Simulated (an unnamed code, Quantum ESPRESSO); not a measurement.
# CsI (Fm-3m): phonons by linear response, part 2 of 2

Aim: the phonon dispersion of CsI (Fm-3m), checked by a second program.

Quantum ESPRESSO 7.5; DFT LDA, scalar-relativistic, plane waves, PseudoDojo stringent norm-conserving pseudopotentials.

So far. Step 9 (Modes with the sum rule): The rule moves no optical mode by more than 0.1 cm⁻¹. Step 12 (The LO-TO splitting (1 0 0)): The field moves one mode, from 72 to 93 cm⁻¹; the others stay. The relaxed cell has a = 7.454 Å (conventional setting).

## 14. A changed mass

Force constants don't depend on the masses, so an isotope effect costs no new response.

File matdyn.in:

```
&input
   asr = 'crystal'
   flfrc = 'x.fc'
   flfrq = 'x.freq'
   flvec = 'x.modes'
   q_in_band_form = .true.
   q_in_cryst_coord = .true.
   amass(1) = 132.905
   amass(2) = 253.809
/
8
  0.0000000   0.0000000   0.0000000   8  ! GAMMA
  0.0000000   0.5000000   0.5000000   8  ! X
  0.0000000   0.6250000   0.3750000   1  ! U
 -0.3750000   0.3750000   0.0000000   8  ! K
  0.0000000   0.0000000   0.0000000   8  ! GAMMA
  0.0000000   0.5000000   0.0000000   8  ! L
 -0.2500000   0.5000000   0.2500000   8  ! W
  0.0000000   0.5000000   0.5000000   1  ! X
```

The run is started by

```sh
> matdyn.x -in matdyn.in > matdyn.out
```

Read from the output:

- lowest frequency on the path: 0 cm⁻¹

Matdyn.x, sum rule crystal. Phonon branches along the path, in cm⁻¹:

```tsv
point	branch 1	branch 2	branch 3	branch 4	branch 5	branch 6
Γ	0	0	0	62	62	80
halfway	13	13	42	64	64	66
X	14	14	26	64	64	68
halfway	17	20	26	63	64	68
U	24	25	32	60	64	67
jump to K	24	25	32	60	64	67
halfway	16	34	37	53	65	72
Γ	0	0	0	62	62	80
halfway	25	25	30	58	58	77
L	39	39	45	52	52	71
halfway	31	31	41	55	61	68
W	22	22	39	56	67	67
halfway	17	25	27	61	65	67
X	14	14	26	64	64	68
```

The top of the path falls from 93 to 80 cm⁻¹, a ratio of 0.86; a mode of that atom alone would give 0.71.

## 15. Cross-check with the unnamed code

The same cell goes through another code, with its own cutoff. It uses its own PAW datasets, so the potentials differ. Its k mesh is centred on Γ.

This step: DFT LDA, scalar-relativistic, plane waves, PAW (unnamed code).

File input.yaml:

```yaml
crystal:
  lattice:
    - [-3.7268248259, 0.0, 3.7268248259]
    - [0.0, 3.7268248259, 3.7268248259]
    - [-3.7268248259, 3.7268248259, 0.0]
  atoms:
    - { symbol: Cs, position: [0.0, 0.0, 0.0] }
    - { symbol: I, position: [0.5, 0.5, 0.5] }
kpoints:
  mp_grid: { grid: [4, 4, 4] }
hamiltonian:
  xc: lda
scf:
  occupations: { method: fixed }
output:
  eigenvalues: true
phonons:
  method: dfpt
  dielectric: true
  rigid_motions: translations
  qmesh: [2, 2, 2]
  temperatures: { t_max: 1000, t_step: 50 }
  qpath:
    path:
      - [[0.0, 0.0, 0.0], [0.0, 0.5, 0.5], [0.0, 0.625, 0.375]]
      - [[-0.375, 0.375, 0.0], [0.0, 0.0, 0.0], [0.0, 0.5, 0.0], [-0.25, 0.5, 0.25], [0.0, 0.5, 0.5]]
    npoints: 12
```

The run is started by

```sh
> dft run input.yaml --threads 2 --pin off --max-ram 4096MiB --backend cpu --events-out ev --progress --plain --runs-dir out
```

The job ended after 21 s (2 threads; peak memory 0.58 GiB).

This step gave:

- gap on the k-mesh: 3.834 eV
- sum-rule residual before enforcement: 9.37e-4 eV/Å²
- miss of the charge sum rule: 0.004639 e
- estimated error of the dielectric tensor: 0.007386
- estimated error of the Born charges: 0.02084 e
- mean frequency: 53.8 cm⁻¹
- Debye temperature (second moment): 106 K
- logarithmic mean frequency: 49.6 cm⁻¹
- highest optical zone-centre mode (no LO-TO term): 71.85 cm⁻¹
- lowest optical zone-centre mode: 71.85 cm⁻¹
- mean high-frequency dielectric constant: 3.044
- largest Born charge in size (third of the trace): 1.205 e
- mean static dielectric constant: 5.104
- highest mode moved by the LO-TO term: 93.04 cm⁻¹

Transverse modes. Infrared lines, with heights relative to the strongest:

```tsv
position (cm⁻¹)	label	IR intensity ((D/Å)²/amu), degenerate modes summed, relative
72	T1u	100
```

The log warns that the force constants on this k mesh are to be taken as unconverged.

## 16. The two compared: QE PseudoDojo stringent and the unnamed code, PAW

Worked out from the results:

```yaml
root_mean_square_difference: 0.09 cm⁻¹
largest_difference: 0.14 cm⁻¹
root_mean_square_difference_on_the_path: 0.1 cm⁻¹
largest_difference_on_the_path: 0.2 cm⁻¹
```

The 12 of 15 modes that differ most. Frequencies side by side:

```tsv
q (reciprocal lattice)	mode	QE PseudoDojo stringent (cm⁻¹)	unnamed code, PAW (cm⁻¹)
0 0 0	4	71.77	71.85
0 0 0	5	71.77	71.85
0 0 0	6	71.77	71.85
0 0 -0.5	1	52.11	52.16
0 0 -0.5	2	52.11	52.16
0 0 -0.5	6	70.9	70.95
0 -0.5 -0.5	1	16.76	16.64
0 -0.5 -0.5	2	16.76	16.64
0 -0.5 -0.5	3	33.28	33.16
0 -0.5 -0.5	4	73.51	73.62
0 -0.5 -0.5	5	73.51	73.62
0 -0.5 -0.5	6	75.34	75.48
```

The two runs side by side. Further quantities:

```tsv
quantity	QE PseudoDojo stringent	unnamed code, PAW
mean ε∞	3.075	3.044
largest Born charge in size (e; the first before, the second after the charge sum rule)	1.222	1.205
```

The interpolated bands of the two lie on top of each other.

At the solved wavevectors the largest difference (acoustic modes at Γ apart) is 0.2 % of the highest mode.

## 17. Summary of results

| Property | Result |
| --- | --- |
| space group after relaxation | Fm-3m |
| volume per atom | 51.8 Å³ |
| gap on the k-mesh | 3.83 eV |
| highest optical zone-centre mode (no LO-TO term) | 71.8 cm⁻¹ |
| highest mode moved by the LO-TO term | 93.0 cm⁻¹ |
| mean high-frequency dielectric constant | 3.08 |
| largest Born charge in size (third of the trace) | 1.22 e |
| mean static dielectric constant | 5.16 |
| q mesh | 2×2×2 |
| lowest mode on the q mesh (acoustic ones at the zone centre apart) | 16.8 cm⁻¹ |
| zero-point energy per atom | 10.0 meV |
| heat capacity at 300 K | 24.8 J/(mol atoms K) |
| vibrational entropy at 300 K | 60.7 J/(mol atoms K) |
| imaginary modes on the q mesh | none |
| largest difference from the unnamed code, PAW | 0.14 cm⁻¹ |

What this shows: CsI (Fm-3m) is dynamically stable on the 2×2×2 mesh; its spectrum reaches 93 cm⁻¹. At the LDA level the optical modes of CsI (Fm-3m) at the zone centre (no LO-TO term) lie at 72 cm⁻¹. Along the directions run, the highest mode that the macroscopic field moves lies at 93 cm⁻¹. Lattice motion raises the mean dielectric constant from 3.075 to 5.161. The Born charge of I is -1.222 e against a formal charge of -1, somewhat above it. The Lyddane-Sachs-Teller relation holds: (ωLO/ωTO)² is 1.68 and ε₀/ε∞ is 1.68. QE PseudoDojo stringent and the unnamed code, PAW agree to 0.14 cm⁻¹ (0.2 % of the highest mode compared) on all solved modes but the acoustic ones at Γ, without the LO-TO term. These are harmonic frequencies at zero temperature: anharmonic shifts and linewidths and thermal expansion are left out. Spin-orbit coupling is left out, which can matter for the heavy elements here. The unnamed code's log warns that force constants on this k mesh are to be taken as unconverged, an error that the frequencies of both programs share. The structure comes from a database and need not be the phase that is stable at ambient conditions.

[Host names and launcher messages were left out of these logs when they were recorded.]

[Logs are printed without paths, hosts, clocks, repeated set-up lines and the standing remarks that a program may print on its own settings, such as how far it seeks lower states.]

[Hosts, paths, dates, database ids (printed as entryN), source tags and the programs' standing remarks are cut or masked in the printed files.]
